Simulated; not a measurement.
# Collinear magnetic orders of EuZn

A self-consistent run ends on one state, which hangs on the start. Several orders of EuZn are therefore started and their energies compared.

Program: an electronic-structure code. Level of theory: PBEsol with U = 6 eV on Eu f; plane-wave spin-polarised DFT, collinear, default PAW files, self-consistent single point. Results are calculated unless marked as measured.

This is a report of a sequence of runs, with most program output left out.

### Step 1. The starting structure

Symmetry: Pm-3m, No. 221, cubic system. The conventional cell has a = 3.808 Å, b = 3.808 Å, c = 3.808 Å, α = 90.00°, β = 90.00°, γ = 90.00°. Eu has 8 Zn at 3.30 Å nearest. Nearest to Zn lie 8 Eu at 3.30 Å. Farther neighbours are not listed.

### Step 2. Run 1 (ferro +)

The first start has every moment pointing the same way.

Contents of input.yaml:

```yaml
crystal:
  lattice:
    - [3.808, 0.0, 0.0]
    - [0.0, 3.808, 0.0]
    - [0.0, 0.0, 3.808]
  atoms:
    - { symbol: Eu, position: [0.0, 0.0, 0.0], spin: 7.0 }
    - { symbol: Zn, position: [0.5, 0.5, 0.5] }
magnetization:
  spin_polarized: true
kpoints:
  mp_grid: { grid: [10, 10, 10] }
hamiltonian:
  xc: pbesol
  hubbard:
    sites: [{ species: Eu, l: f, u_eff: 6.0 }]
    projectors: ortho-atomic
scf:
  occupations: { method: fermi_dirac, width: 0.1 }
  lower_state_search: "off"
checkpoint:
  write: ground.run
  compress: false
  write_wavefunctions: false
  write_every: 100000
```

Command:

```console
$ dft run input.yaml --threads 4 --pin off --max-ram 8192MiB --backend cpu --events-out ev --progress --plain --runs-dir out
```

The job ended after 3.5 s (4 threads of Arm Neoverse V2, shared host; peak memory 0.43 GiB).

Site moment by atom:

| atom | site moment (μB) |
| --- | --- |
| Eu1 | 6.95 |
| Zn2 | 0.03 |

The run ends ferromagnetic, with moments up to 6.95 μB.

### Step 3. Run 2 (antiferro q=(1/2,1/2,1/2) +−)

Wavevectors q are in fractions of the reciprocal vectors of the first cell as typed.

Now an order with opposed moments, at the same cutoff and smearing.

The cell is doubled to 4 atoms to hold this order.

input.yaml, the sections that differ from step 2:

```yaml
crystal:
  lattice:
    - [7.616, 0.0, 0.0]
    - [3.808, 3.808, 0.0]
    - [3.808, 0.0, 3.808]
  atoms:
    - { symbol: Eu, position: [0.0, 0.0, 0.0], spin: 7.0 }
    - { symbol: Eu, position: [0.5, 0.0, 0.0], spin: -7.0 }
    - { symbol: Zn, position: [0.75, 0.5, 0.5] }
    - { symbol: Zn, position: [0.25, 0.5, 0.5] }
kpoints:
  mp_grid: { grid: [5, 10, 10] }
# magnetization, hamiltonian, scf, checkpoint: as in step 2
```

Wall time 3.6 s (4 threads); peak memory 0.63 GiB.

Site moment by atom:

| atom | site moment (μB) |
| --- | --- |
| Eu1 | 6.94 |
| Eu2 | -6.94 |
| Zn3 | 0.00 |
| Zn4 | 0.00 |

The run ends antiferromagnetic, with moments up to 6.94 μB, 2.23 meV an atom above the first run in free energy.

### Step 4. Start 3: antiferro q=(0,1/2,1/2) +−

A self-consistent run from these starting moments shows which magnetic state they lead to.

This order needs a doubled cell of 4 atoms.

This run holds the same structure in another cell (a 7.616 → 3.808 Å, b 5.385 → 7.616 Å, α 60.0 → 45.0°, β 45.0 → 90.0°, γ 45.0 → 90.0°).

input.yaml, the sections that differ from step 3:

```yaml
crystal:
  lattice:
    - [3.808, 0.0, 0.0]
    - [0.0, 7.616, 0.0]
    - [0.0, 3.808, 3.808]
  atoms:
    - { symbol: Eu, position: [0.0, 0.0, 0.0], spin: 7.0 }
    - { symbol: Eu, position: [0.0, 0.5, 0.0], spin: -7.0 }
    - { symbol: Zn, position: [0.5, 0.0, 0.5] }
    - { symbol: Zn, position: [0.5, 0.5, 0.5] }
kpoints:
  mp_grid: { grid: [10, 5, 10] }
# magnetization, hamiltonian, scf, checkpoint: as in step 3
```

It took 10 s on 4 threads; peak memory 0.86 GiB.

Site moment by atom:

| atom | site moment (μB) |
| --- | --- |
| Eu1 | 6.98 |
| Eu2 | -6.98 |
| Zn3 | 0.00 |
| Zn4 | 0.00 |

The run ends antiferromagnetic, with moments up to 6.98 μB, 9.46 meV an atom below the first run in free energy.

### Step 5. Run 4 (antiferro q=(0,0,1/2) +−)

The cell is doubled to 4 atoms to hold this order.

This run holds the same structure in another cell (b 7.616 → 3.808 Å, c 5.385 → 7.616 Å, α 45.0 → 90.0°).

input.yaml, the sections that differ from step 4:

```yaml
crystal:
  lattice:
    - [3.808, 0.0, 0.0]
    - [0.0, 3.808, 0.0]
    - [0.0, 0.0, 7.616]
  atoms:
    - { symbol: Eu, position: [0.0, 0.0, 0.0], spin: 7.0 }
    - { symbol: Eu, position: [0.0, 0.0, 0.5], spin: -7.0 }
    - { symbol: Zn, position: [0.5, 0.5, 0.25] }
    - { symbol: Zn, position: [0.5, 0.5, 0.75] }
kpoints:
  mp_grid: { grid: [10, 10, 5] }
# magnetization, hamiltonian, scf, checkpoint: as in step 4
```

Elapsed: 9.9 s, on 4 threads; peak memory 0.8 GiB; 39 s of CPU time.

The run ends antiferromagnetic, with moments up to 6.95 μB, 1.06 meV an atom below the first run in free energy.

### Step 6. Ranking

Lowest of the starts tried; no proof of the ground state. Ranking, by row:

| typed order | final state | order kept | energy over the lowest (meV an atom) | energy (meV a magnetic atom) | largest moment (μB) | net moment (μB a cell) | atoms |
| --- | --- | --- | --- | --- | --- | --- | --- |
| antiferro q=(0,1/2,1/2) +- | antiferromagnetic | yes | 0 | 0 | 6.983 | 0 | 4 |
| antiferro q=(0,0,1/2) +- | antiferromagnetic | yes | 8.407 | 16.81 | 6.954 | 0 | 4 |
| ferro + | ferromagnetic | yes | 9.464 | 18.93 | 6.951 | 7.179 | 2 |
| antiferro q=(1/2,1/2,1/2) +- | antiferromagnetic | yes | 11.69 | 23.38 | 6.938 | 0 | 4 |

### Step 7. Do the couplings give these energies?

Couplings from a run on the lowest state (constrained moments), the nearest shells, then any above a tenth of the largest J:

| pair | distance (Å) | mean J (meV) | range within the shell (meV) |
| --- | --- | --- | --- |
| Eu–Eu | 3.81 | -0.412 | 0.025 |
| Eu–Eu | 5.39 | -0.408 | 0.034 |
| Eu–Eu | 6.60 | 0.883 | 0 |
| Eu–Eu | 7.62 | 0.295 | 0.046 |
| Eu–Eu | 8.51 | -0.00956 | 0.014 |
| Eu–Eu | 9.33 | -0.144 | 0.0094 |

With E = −Σ J e·e over ordered pairs, summed pair by pair out to 10.77 Å, the orders cost (meV a magnetic atom):

| typed order | self-consistent | from the couplings |
| --- | --- | --- |
| antiferro q=(0,1/2,1/2) +- | 0.0 | 0.0 |
| antiferro q=(0,0,1/2) +- | 16.8 | 15.5 |
| ferro + | 18.9 | 14.4 |
| antiferro q=(1/2,1/2,1/2) +- | 23.4 | 23.2 |

### Step 8. What came out

```yaml
lowest_state_found: antiferromagnetic (typed antiferro q=(0,1/2,1/2) +−)
largest_site_moment_in_that_state: 6.98 μB
net_moment_a_cell_in_that_state: 0 μB
next_state: antiferromagnetic, 16.8 meV a magnetic atom higher
```

What this shows: Of the runs that finished, the antiferromagnetic state from the start «antiferro q=(0,1/2,1/2) +−» lies lowest, with moments up to 6.98 μB, 17 meV a magnetic atom below the next, another antiferromagnetic state. The moments on Eu change by no more than 1 % between the orders, so they keep their size. A coupling run on the lowest state with moments reads a negative rotation (-0.064 meV a cell at q = (-0.50, 0.00, -0.50) of its cell, a point of a coarse mesh), so another order, collinear or not, may lie lower; for orders in the ranking the self-consistent energies outweigh this reading. The couplings rank the orders otherwise than the self-consistent runs; why was not tested.

What this leaves open: Only free energies at a smearing of 0.1 eV are compared; with states at the Fermi level the differences shift at zero width. Only 4 distinct end states were reached, which is no proof of the ground state: further patterns and wavevectors are not in the ranking. The cell is a database entry; whether it is the phase that this substance takes at low temperature was not checked, so the results belong to this structure alone. The program's own search for lower states was off in the run that this rests on. The 4f shell is half filled, so it carries no orbital moment to first order.

[Logs and program files are shortened in this print: banners, set-up blocks, solver, clock and traceback lines can be left out without a mark of their own.]

[Logs are printed without paths, hosts, clocks, repeated set-up lines and the standing remarks that a program may print on its own settings, such as how far it seeks lower states.]

[Hosts, paths, dates, database ids (printed as entryN), source tags and the programs' standing remarks are cut or masked in the printed files.]

[Where a cell is said to come from a database of computed structures, the database is the Materials Project.]
